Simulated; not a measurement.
## The substitutional impurity Sb_Mg in MgO (Fm-3m) at charge −1

One charge state (−1) of a substitutional impurity in MgO (Fm-3m), run in a cell of 54 host atoms with 1 Mg taken out and 1 Sb put in.

Main program and level: unnamed code; plane-wave PAW DFT, r2SCAN; relaxation and single points of a defect supercell at fixed charge in a uniform background.

### Step 1. Starting point

The cell holds 54 atoms: 26 Mg, 27 O and 1 Sb. Its edges and angles: a = 8.925 Å, b = 8.925 Å, c = 8.925 Å, α = 60.0°, β = 60.0°, γ = 60.0°. It derives from MgO (space group Fm-3m). Nearest the centre at fractional (0.667, 0.667, 0.333): Sb51 at 0.00 Å, O28 at 2.10 Å, O44 at 2.10 Å, O32 at 2.10 Å, O34 at 2.10 Å, O46 at 2.10 Å, O50 at 2.10 Å, Mg9 at 2.98 Å. The cell carries charge −1.

Known beforehand: the electronic dielectric constant, 3.24, and the static one, 10.37, from a response run on this crystal (DFPT, PBEsol) at that run's own cell.

The cell's shortest repeat is 8.9 Å.

### Step 2. Geometry, r2SCAN

Each atom starts 0.05 Å or so off its site in a random direction: a symmetric start keeps its symmetry, and would miss off-centre moves and Jahn–Teller distortions. Forces are taken at one point at (¼, ¼, ¼). The cell holds 1 electron more than the neutral one, with a uniform background that keeps it neutral on the whole.

The input, qm1.relax/input.yaml:

```yaml
crystal:
  lattice:
    - [0.0, 6.31124291, 6.31124291]
    - [6.31124291, 0.0, 6.31124291]
    - [6.31124291, 6.31124291, 0.0]
  atoms:
    - { symbol: Mg, position: [0.0, 0.0, 0.0] }
    - { symbol: O, position: [0.16666667, 0.16666667, 0.16666667] }
    - { symbol: Mg, position: [0.0, 0.0, 0.33333333] }
    - { symbol: O, position: [0.16666667, 0.16666667, 0.5] }
    - { symbol: Mg, position: [0.0, 0.0, 0.66666667] }
    - { symbol: O, position: [0.16666667, 0.16666667, 0.83333333] }
    - { symbol: Mg, position: [0.0, 0.33333333, 0.0] }
    - { symbol: O, position: [0.16666667, 0.5, 0.16666667] }
    - { symbol: Mg, position: [0.0, 0.33333333, 0.33333333] }
    - { symbol: O, position: [0.16666667, 0.5, 0.5] }
    - { symbol: Mg, position: [0.0, 0.33333333, 0.66666667] }
    - { symbol: O, position: [0.16666667, 0.5, 0.83333333] }
    - { symbol: Mg, position: [0.0, 0.66666667, 0.0] }
    - { symbol: O, position: [0.16666667, 0.83333333, 0.16666667] }
    - { symbol: Mg, position: [0.0, 0.66666667, 0.33333333] }
    - { symbol: O, position: [0.16666667, 0.83333333, 0.5] }
    - { symbol: Mg, position: [0.0, 0.66666667, 0.66666667] }
    - { symbol: O, position: [0.16666667, 0.83333333, 0.83333333] }
    - { symbol: Mg, position: [0.33333333, 0.0, 0.0] }
    - { symbol: O, position: [0.5, 0.16666667, 0.16666667] }
    - { symbol: Mg, position: [0.33333333, 0.0, 0.33333333] }
    - { symbol: O, position: [0.5, 0.16666667, 0.5] }
    - { symbol: Mg, position: [0.33333333, 0.0, 0.66666667] }
    - { symbol: O, position: [0.5, 0.16666667, 0.83333333] }
    - { symbol: Mg, position: [0.33333333, 0.33333333, 0.0] }
    - { symbol: O, position: [0.5, 0.5, 0.16666667] }
    - { symbol: Mg, position: [0.33333333, 0.33333333, 0.33333333] }
    - { symbol: O, position: [0.5, 0.5, 0.5] }
    - { symbol: Mg, position: [0.33333333, 0.33333333, 0.66666667] }
    - { symbol: O, position: [0.5, 0.5, 0.83333333] }
    - { symbol: Mg, position: [0.33333333, 0.66666667, 0.0] }
    - { symbol: O, position: [0.5, 0.83333333, 0.16666667] }
    - { symbol: Mg, position: [0.33333333, 0.66666667, 0.33333333] }
    - { symbol: O, position: [0.5, 0.83333333, 0.5] }
    - { symbol: Mg, position: [0.33333333, 0.66666667, 0.66666667] }
    - { symbol: O, position: [0.5, 0.83333333, 0.83333333] }
    - { symbol: Mg, position: [0.66666667, 0.0, 0.0] }
    - { symbol: O, position: [0.83333333, 0.16666667, 0.16666667] }
    - { symbol: Mg, position: [0.66666667, 0.0, 0.33333333] }
    - { symbol: O, position: [0.83333333, 0.16666667, 0.5] }
    - { symbol: Mg, position: [0.66666667, 0.0, 0.66666667] }
    - { symbol: O, position: [0.83333333, 0.16666667, 0.83333333] }
    - { symbol: Mg, position: [0.66666667, 0.33333333, 0.0] }
    - { symbol: O, position: [0.83333333, 0.5, 0.16666667] }
    - { symbol: Mg, position: [0.66666667, 0.33333333, 0.33333333] }
    - { symbol: O, position: [0.83333333, 0.5, 0.5] }
    - { symbol: Mg, position: [0.66666667, 0.33333333, 0.66666667] }
    - { symbol: O, position: [0.83333333, 0.5, 0.83333333] }
    - { symbol: Mg, position: [0.66666667, 0.66666667, 0.0] }
    - { symbol: O, position: [0.83333333, 0.83333333, 0.16666667] }
    - { symbol: Sb, position: [0.66666667, 0.66666667, 0.33333333] }
    - { symbol: O, position: [0.83333333, 0.83333333, 0.5] }
    - { symbol: Mg, position: [0.66666667, 0.66666667, 0.66666667] }
    - { symbol: O, position: [0.83333333, 0.83333333, 0.83333333] }
  host:
    repeats: [3, 3, 3]
    atoms:
      - { symbol: Mg, position: [0.0, 0.0, 0.0] }
      - { symbol: O, position: [0.5, 0.5, 0.5] }
total_charge: -1
basis:
  ecutwfc: 500
  xc_grid: 2
hamiltonian:
  xc: r2scan
  pseudopotentials: { kind: paw, paw: { folder: soft_1 } }
kpoints:
  mp_grid: { grid: [1, 1, 1], shift: [0.25, 0.25, 0.25] }
scf:
  occupations: { method: fixed }
  max_iter: 80
output:
  forces: true
  charged_corrections:
    epsilon: 3.24
    static_epsilon: 10.37
    defect_position: [0.666667, 0.666667, 0.333333]
relax:
  f_tol: 0.02
  max_steps: 80
  random_displacement: { amplitude: 0.05, seed: 2799 }
checkpoint:
  write: "../qm1.relax.run"
  compress: false
  write_wavefunctions: true
  write_every: 100000
```

On the command line:

```sh
$ dft run input.yaml --threads 4 --pin off --max-ram 7536MiB --backend cpu --events-out ev --progress --plain --runs-dir out
```

Numbers of over 12 decimals in the logs are rounded to 6 here.

Log:

```text
[... repeated set-up lines and file paths are left out, and long positions are rounded to six places ...]
Engine: dft, aarch64-unknown-linux-gnu
Pseudopotentials: kind: paw
Pseudopotential: Mg, paw, valence charge 10, recommended cutoff 500 eV (meta_gga), soft_1/Mg.paw
Pseudopotential: O, paw, valence charge 6, recommended cutoff 500 eV (meta_gga), soft_1/O.paw
Pseudopotential: Sb, paw, valence charge 15, recommended cutoff 500 eV (meta_gga), soft_1/Sb.paw
Functional definition: r2SCAN
  parameter k0 = 0.174
  parameter k1 = 0.065
  parameter a1 = 4.9479
  exchange = r2scan_x(k0 = k0, k1 = k1, a1 = a1)
  correlation = r2scan_c
Crystal: 54 atoms, lattice volume = 502.776 Å³
Basis set: ecut = 500 eV, 12675 PW (Γ), exchange–correlation on 144×144×144 points (8 copies of the dense FFT grid, shifted against one another)
Bands: 273, of which v1, the nominal top of the filled ones, is band 219 counted from 1 (218 counted from 0)
Symmetry: 1 space group operations
k-points: 1
Non-local potential: Mg, projectors of the file, l = 0: 3, l = 1: 2, l = 2: 1
Non-local potential: O, projectors of the file, l = 0: 2, l = 1: 2, l = 2: 1
Non-local potential: Sb, projectors of the file, l = 0: 2, l = 1: 2, l = 2: 2, l = 3: 1
PAW form: soft (Blöchl's): semilocal exchange-correlation on the pseudo side does not see the compensation charge
PAW frozen core: Mg, regenerated for the run's functional (the file was generated under x = pbe(κ = 0.804, μ = 0.219515), c = pbe(β = 0.066725))
PAW frozen core: O, regenerated for the run's functional (the file was generated under x = pbe(κ = 0.804, μ = 0.219515), c = pbe(β = 0.066725))
PAW frozen core: Sb, regenerated for the run's functional (the file was generated under x = pbe(κ = 0.804, μ = 0.219515), c = pbe(β = 0.066725))
PAW one-centre angular grid: Mg, 302 points (default); XC on 224 Gauss nodes
PAW one-centre angular grid: O, 302 points (default); XC on 160 Gauss nodes
PAW one-centre angular grid: Sb, 590 points (default); XC on 160 Gauss nodes
Initial density: superposition of atomic densities (chi_scale 0.1, normalization cell, long waves kept (reshape's long-wave potential 0.11 eV rms))
Initial wavefunctions: pseudopotential atomic-orbital guess
Functional: x = r2scan, c = r2scan; τ floored in thin density (d = 2e-4 eV/Å³)
SCF iter   1: F=—  HF=-71989.802048 eV  |F-HF|=—  |Δ(HF+E_count)|=         —  Δρ=7.28e-2  dr2=1.78e1  dr2_τ=2.07e0  ethr=3.10e-3  ⟨swp⟩=5.0  Hψ=788  notcnv=0  defer=50
preconditioner: auto → Resta (q_TF=auto, 2.666 Å⁻¹)  ε∞=3.1  [insulator: Δε(μ)=1.278 eV  Ē_g=16.925 eV  n_scr=168 (ndim 8)  ℏωp=24.5 eV  f_vac=0.000  ε∞_Penn≈3.1]
SCF iter   2: F=—  HF=-71995.865289 eV  |F-HF|=—  |Δ(HF+E_count)|=    6.06e0  Δρ=3.75e-2  dr2=4.87e0  dr2_τ=2.36e-1  ethr=3.10e-3  ⟨swp⟩=2.0  Hψ=490  notcnv=0  defer=50
SCF iter   3: F=—  HF=-71998.929304 eV  |F-HF|=—  |Δ(HF+E_count)|=    3.06e0  Δρ=9.56e-3  dr2=2.58e-1  dr2_τ=3.57e-2  ethr=1.11e-3  ⟨swp⟩=4.0  Hψ=490  notcnv=0  defer=52
SCF iter   4: F=—  HF=-71999.106225 eV  |F-HF|=—  |Δ(HF+E_count)|=   1.77e-1  Δρ=3.74e-3  dr2=5.63e-2  dr2_τ=7.51e-3  ethr=5.89e-5  ⟨swp⟩=2.0  Hψ=340  notcnv=0  defer=52
SCF iter   5: F=—  HF=-71999.103253 eV  |F-HF|=—  |Δ(HF+E_count)|=   2.97e-3  Δρ=8.05e-4  dr2=1.82e-3  dr2_τ=2.10e-4  ethr=1.29e-5  ⟨swp⟩=3.0  Hψ=341  notcnv=0  defer=52
SCF iter   6: F=—  HF=-71999.105872 eV  |F-HF|=—  |Δ(HF+E_count)|=   2.62e-3  Δρ=2.60e-4  dr2=2.31e-4  dr2_τ=2.57e-5  ethr=4.17e-7  ⟨swp⟩=2.0  Hψ=390  notcnv=0  defer=52
SCF iter   7: F=—  HF=-71999.106049 eV  |F-HF|=—  |Δ(HF+E_count)|=   1.77e-4  Δρ=9.80e-5  dr2=3.09e-5  dr2_τ=4.97e-6  ethr=5.27e-8  ⟨swp⟩=2.0  Hψ=337  notcnv=0  defer=52
SCF iter   8: F=-71999.106056 eV  HF=-71999.106055 eV  |F-HF|=7.28e-7  |Δ(HF+E_count)|=   5.67e-6  Δρ=2.15e-5  dr2=1.34e-6  dr2_τ=1.72e-7  ethr=2.28e-9  ⟨swp⟩=4.0  Hψ=777  notcnv=0
SCF 1 converged in 8 iterations: F = -71999.106056 eV  dr2 = 1.34e-6
  greatest PAW one-centre occupation: 1.000 electrons in one spin orbital (limit 2), on the Mg atom at site 32 (counted from 0), in its partial waves of l = 0
relax step   1: F+E_penalty+E_count = -71999.10605562 eV  Δ(F+E_penalty+E_count) = +0.000e0 eV  max|allowed force component| = 3.630e0 eV/Å  Δτ_max = 0.0000 Å  (8 SCF iters, dr2 threshold 1.00e-5 eV, accepted)
[... the SCF cycles and remarks between the steps are left out from here to the last step ...]
relax step   2: F+E_penalty+E_count = -72001.24873608 eV  Δ(F+E_penalty+E_count) = -2.143e0 eV  max|allowed force component| = 1.783e0 eV/Å  Δτ_max = 0.1416 Å  (7 SCF iters, dr2 threshold 1.00e-4 eV, accepted)
relax step   3: F+E_penalty+E_count = -72002.65994185 eV  Δ(F+E_penalty+E_count) = -1.411e0 eV  max|allowed force component| = 9.774e-1 eV/Å  Δτ_max = 0.2000 Å  (7 SCF iters, dr2 threshold 1.00e-4 eV, accepted)
relax step   4: F+E_penalty+E_count = -72002.61380630 eV  Δ(F+E_penalty+E_count) = +4.614e-2 eV  max|allowed force component| = 1.835e0 eV/Å  Δτ_max = 0.1372 Å  (6 SCF iters, dr2 threshold 1.00e-4 eV, rejected (line search))
relax step   5: F+E_penalty+E_count = -72003.06626231 eV  Δ(F+E_penalty+E_count) = -4.063e-1 eV  max|allowed force component| = 1.931e-1 eV/Å  Δτ_max = 0.0592 Å  (8 SCF iters, accepted)
relax step   6: F+E_penalty+E_count = -72003.09026441 eV  Δ(F+E_penalty+E_count) = -2.400e-2 eV  max|allowed force component| = 1.405e-1 eV/Å  Δτ_max = 0.0214 Å  (6 SCF iters, dr2 threshold 2.33e-6 eV, accepted)
relax step   7: F+E_penalty+E_count = -72003.09440208 eV  Δ(F+E_penalty+E_count) = -4.138e-3 eV  max|allowed force component| = 5.575e-2 eV/Å  Δτ_max = 0.0060 Å  (5 SCF iters, dr2 threshold 1.23e-6 eV, accepted)
relax step   8: F+E_penalty+E_count = -72003.09651987 eV  Δ(F+E_penalty+E_count) = -2.118e-3 eV  max|allowed force component| = 5.696e-2 eV/Å  Δτ_max = 0.0127 Å  (6 SCF iters, dr2 threshold 4.89e-7 eV, accepted)
relax step   9: F+E_penalty+E_count = -72003.10357228 eV  Δ(F+E_penalty+E_count) = -7.052e-3 eV  max|allowed force component| = 1.184e-1 eV/Å  Δτ_max = 0.0516 Å  (7 SCF iters, dr2 threshold 5.11e-7 eV, accepted)
relax step  10: F+E_penalty+E_count = -72003.11768358 eV  Δ(F+E_penalty+E_count) = -1.411e-2 eV  max|allowed force component| = 3.864e-1 eV/Å  Δτ_max = 0.1951 Å  (7 SCF iters, dr2 threshold 1.40e-5 eV, accepted)
relax step  11: F+E_penalty+E_count = -72002.97668359 eV  Δ(F+E_penalty+E_count) = +1.410e-1 eV  max|allowed force component| = 6.636e-1 eV/Å  Δτ_max = 0.2000 Å  (7 SCF iters, dr2 threshold 1.00e-4 eV, rejected (line search))
relax step  12: F+E_penalty+E_count = -72003.24642398 eV  Δ(F+E_penalty+E_count) = -1.287e-1 eV  max|allowed force component| = 1.877e-1 eV/Å  Δτ_max = 0.1000 Å  (9 SCF iters, accepted)
relax step  13: F+E_penalty+E_count = -72003.27050600 eV  Δ(F+E_penalty+E_count) = -2.408e-2 eV  max|allowed force component| = 1.334e-1 eV/Å  Δτ_max = 0.0560 Å  (6 SCF iters, dr2 threshold 8.31e-6 eV, accepted)
relax step  14: F+E_penalty+E_count = -72003.27177183 eV  Δ(F+E_penalty+E_count) = -1.266e-3 eV  max|allowed force component| = 1.068e-1 eV/Å  Δτ_max = 0.0416 Å  (6 SCF iters, dr2 threshold 4.20e-6 eV, accepted)
relax step  15: F+E_penalty+E_count = -72003.27670358 eV  Δ(F+E_penalty+E_count) = -4.932e-3 eV  max|allowed force component| = 7.507e-2 eV/Å  Δτ_max = 0.0188 Å  (5 SCF iters, dr2 threshold 5.76e-6 eV, accepted)
relax step  16: F+E_penalty+E_count = -72003.27773524 eV  Δ(F+E_penalty+E_count) = -1.032e-3 eV  max|allowed force component| = 1.021e-2 eV/Å  Δτ_max = 0.0107 Å  (4 SCF iters, dr2 threshold 2.78e-6 eV, accepted)
iter 1 solved again at ethr=4.92e-10 eV; its pass at ethr=3.10e-3 eV (dr2=2.15e-6 eV) is discarded
SCF iter   1: F=—  HF=-72003.277735 eV  |F-HF|=—  |Δ(HF+E_count)|=         —  Δρ=2.57e-5  dr2=2.16e-6  dr2_τ=2.82e-7  ethr=4.92e-10  ⟨swp⟩=1.0  Hψ=666  notcnv=0  defer=47
SCF iter   2: F=—  HF=-72003.277736 eV  |F-HF|=—  |Δ(HF+E_count)|=   3.17e-7  Δρ=1.23e-5  dr2=5.21e-7  dr2_τ=3.90e-8  ethr=4.92e-10  ⟨swp⟩=2.0  Hψ=342  notcnv=0  defer=47
SCF iter   3: F=—  HF=-72003.277736 eV  |F-HF|=—  |Δ(HF+E_count)|=   1.61e-7  Δρ=5.72e-6  dr2=1.28e-7  dr2_τ=1.55e-8  ethr=1.19e-10  ⟨swp⟩=2.0  Hψ=342  notcnv=0  defer=47
SCF iter   4: F=-72003.277736 eV  HF=-72003.277736 eV  |F-HF|=3.83e-9  |Δ(HF+E_count)|=   3.60e-8  Δρ=1.43e-6  dr2=1.06e-8  dr2_τ=3.81e-10  ethr=2.28e-11  ⟨swp⟩=4.0  Hψ=830  notcnv=0
SCF 17 converged in 4 iterations: F = -72003.277736 eV  dr2 = 1.06e-8
relax step  17: F+E_penalty+E_count = -72003.27773597 eV  Δ(F+E_penalty+E_count) = -7.287e-7 eV  max|allowed force component| = 1.027e-2 eV/Å  Δτ_max = 0.0000 Å  (4 SCF iters, accepted)
NSCF: frozen V_eff on 1 k-points
the band table was solved once a step of the walk had ended and its energy, with any forces and stress, was formed, with the checks that follow a solve (1132 applications of the Hamiltonian). They found nothing against the state; [...]
iter 1 solved again at ethr=2.42e-12 eV; its pass at ethr=3.10e-3 eV (dr2=1.06e-8 eV) is discarded
SCF iter   1: F=—  HF=-72003.277736 eV  |F-HF|=—  |Δ(HF+E_count)|=         —  Δρ=1.43e-6  dr2=1.06e-8  dr2_τ=3.81e-10  ethr=2.42e-12  ⟨swp⟩=2.0  Hψ=836  notcnv=0
SCF iter   2: F=-72003.277736 eV  HF=-72003.277736 eV  |F-HF|=1.86e-9  |Δ(HF+E_count)|=   3.19e-9  Δρ=9.00e-7  dr2=4.35e-9  dr2_τ=1.20e-10  ethr=2.42e-12  ⟨swp⟩=3.0  Hψ=611  notcnv=0
SCF 18 converged in 2 iterations: F = -72003.277736 eV  dr2 = 4.35e-9
NSCF: frozen V_eff on 1 k-points
the band table was solved once a step of the walk had ended and its energy, with any forces and stress, was formed, with the checks that follow a solve (798 applications of the Hamiltonian). They found nothing against the state; [...]
SCF converged after 2 iterations
Free energy (F): -72003.277736 eV
Harris-Foulkes:  -72003.277736 eV  (|F-HF|=1.86e-9)
Internal energy: -72003.277736 eV  (E = F + TS)
E sigma→0 (E₀):  -72003.277736 eV
Fermi energy:    12.659550 eV
--- Per-component energies (eV) ---
  E_band       = -8089.635508
  E_kinetic    = 6737.287548
  E_local      = -45311.886489  (includes V_loc(G=0)·N_el)
  E_nonlocal   = 6860.623186
  E_hartree    = 15191.421321
  E_xc         = -2748.273504
  E_vxc        = -3922.664671  (∫ρ·V_xc dr)
  E_paw        = -16927.455322  (= ΣΔE_a)
  E_vpaw       = -3084.941073  (= ΣTr[D̂ρ^β])
  E_aug_tail   = 0.007329  (compensation charges beyond the density's cutoff)
  E_vtau       = 249.096645  (kinetic-family band-sum trace: ∫τ·v_τ [+ j·A + Jᵃ·Aᵃ] dr)
  E_ewald      = -35803.964041
  E_core_change = -1.037763  (= ΣΔE_core)
  E_smearing   = -0.000000  (= −TS)
  E_closure    = -0.000000  (closes the sum)
  E_deformation_potential = -18.757095  (in the stress; not in F)
  Σ components = -72003.277736   (vs F -72003.277736, Δ=0.00e0)
--- Forces (eV/Å), atoms counted from 1 ---
  atom   1  Mg     0.00180687     0.00093185     0.00056139
  atom   2  O      0.00187009    -0.00144900    -0.00006046
  [... 25 atoms left out ...]
  atom  28  O     -0.00379782     0.00060313     0.00525571
  [... 3 atoms left out ...]
  atom  32  O     -0.00997465     0.00276681    -0.00260753
  [... 1 atom left out ...]
  atom  34  O      0.00294944     0.00472190     0.00438464
  atom  35  Mg     0.00191178    -0.00000417     0.00135848
  [... 8 atoms left out ...]
  atom  44  O      0.00301276    -0.00695501    -0.00237474
  [... 1 atom left out ...]
  atom  46  O      0.00088812     0.00258749     0.00228899
  atom  47  Mg    -0.00172573     0.00111655     0.00210247
  [... 2 atoms left out ...]
  atom  50  O      0.00018700     0.00187360     0.00238512
  atom  51  Sb     0.00232469     0.00552708     0.00298477
  [... 1 atom left out ...]
  atom  53  Mg    -0.00445185    -0.00329179    -0.00274944
  [... 1 atom left out ...]
  max |Σ_I F_I| component: 5.02e-3 eV/Å
--- Charged-cell corrections in eV (Makov–Payne, q = -1.000 e, ε = 10.370) ---
  F (periodic)     = -72003.277736  (uncorrected; the corrections below are reported, never added to it)
  E_corr1          = +0.252188  (monopole, q²α_M/2εL)
  F Makov-Payne    = -72003.025548  (F + E_corr1; no measured alignment; for a localised charge, not one spread in a band: unchecked)
  no potential alignment in this run, which stands beside a crystal: run the host's input off dft write-host-input, and read the two finished runs by dft place-levels (neither reads a slab, a wire or a sheet, whose cell leaves a vacuum)
--- Band table (eV) ---
  k-point 0: bands = ["-67.1426", "-67.1407", "-67.1319", "-67.0731", [... 265 left out ...] "21.7311", "21.7339", "21.8448", "22.0166"]
--- Relaxed structure (17 steps of the walk, 15 accepted, 0 SCFs on fresh bases) ---
  F+E_penalty+E_count = -72003.27773597 eV   max|allowed force component| = 1.027e-2 eV/Å
  atoms:
    - { symbol: Mg, position: [0.003703, 0.003664, -0.002511] }
    - { symbol: O, position: [0.166454, 0.166338, 0.168006] }
    [... 25 atoms left out ...]
    - { symbol: O, position: [0.481266, 0.481453, 0.547474] }
    [... 3 atoms left out ...]
    - { symbol: O, position: [0.480814, 0.881440, 0.148759] }
    [... 1 atom left out ...]
    - { symbol: O, position: [0.475416, 0.851559, 0.518629] }
    - { symbol: Mg, position: [0.329227, 0.669412, 0.673201] }
    [... 8 atoms left out ...]
    - { symbol: O, position: [0.881655, 0.480819, 0.148620] }
    [... 1 atom left out ...]
    - { symbol: O, position: [0.851586, 0.475430, 0.518622] }
    - { symbol: Mg, position: [0.669364, 0.329250, 0.673213] }
    [... 2 atoms left out ...]
    - { symbol: O, position: [0.851410, 0.851379, 0.142605] }
    - { symbol: Sb, position: [0.647325, 0.647202, 0.313657] }
    [... 1 atom left out ...]
    - { symbol: Mg, position: [0.665324, 0.665304, 0.658566] }
    [... 1 atom left out ...]
```

It took 2.5 min on 4 threads of Arm Neoverse V2, shared host; peak memory 1.5 GiB.

Relaxation path:

```
step  energy less that of the first step (eV)  largest force component (eV/Å)
   1                                   0.0000                          3.6299
   2                                  -2.1427                          1.7829
   3                                  -3.5539                          0.9774
   4                                  -3.5077                          1.8354
   5                                  -3.9602                          0.1931
   6                                  -3.9842                          0.1405
   7                                  -3.9883                          0.0558
   8                                  -3.9905                          0.0570
   9                                  -3.9975                          0.1184
  10                                  -4.0116                          0.3864
  11                                  -3.8706                          0.6636
  12                                  -4.1404                          0.1877
  13                                  -4.1644                          0.1334
  14                                  -4.1657                          0.1068
  15                                  -4.1706                          0.0751
  16                                  -4.1717                          0.0102
  17                                  -4.1717                          0.0103
```

Relaxation steps 4, 11 were tried and not accepted.

The atoms that moved most (Å, from the sites as typed, ahead of the random displacement, the mean shift of all atoms taken out):

```
atom      dx      dy      dz  length
Sb51  -0.247  -0.247  -0.242   0.425
 O44  -0.235   0.191   0.186   0.355
 O32   0.190  -0.234   0.185   0.354
 O28   0.182   0.181  -0.233   0.347
 O34   0.232  -0.038  -0.038   0.239
 O46  -0.038   0.232  -0.037   0.238
 O50  -0.038  -0.038   0.230   0.237
 O26  -0.073  -0.073  -0.073   0.127
```

The largest force component ends at 0.0103 eV/Å, within the tolerance of 0.02 eV/Å. The energy fell by 4.17 eV, counted from the randomly displaced start.

Neighbours of Sb51 at the end:

```
atom  distance (Å)
 O32         2.179
 O44         2.180
 O28         2.180
 O50         2.594
 O46         2.599
 O34         2.600
Mg49         2.718
Mg45         2.719
Mg33         2.720
```

(Continued in part 2 of 2.)

[Logs are printed without paths, hosts, clocks, repeated set-up lines and the standing remarks that a program may print on its own settings, such as how far it seeks lower states.]

[Hosts, paths, dates, database ids (printed as entryN), source tags and the programs' standing remarks are cut or masked in the printed files.]

[A defect's name tells the site on which it was built; relaxed atoms can leave that site.]

[For some hosts the program warned that the k-mesh of the response run may be too coarse for force constants and the static dielectric constant; such warnings are not shown here.]
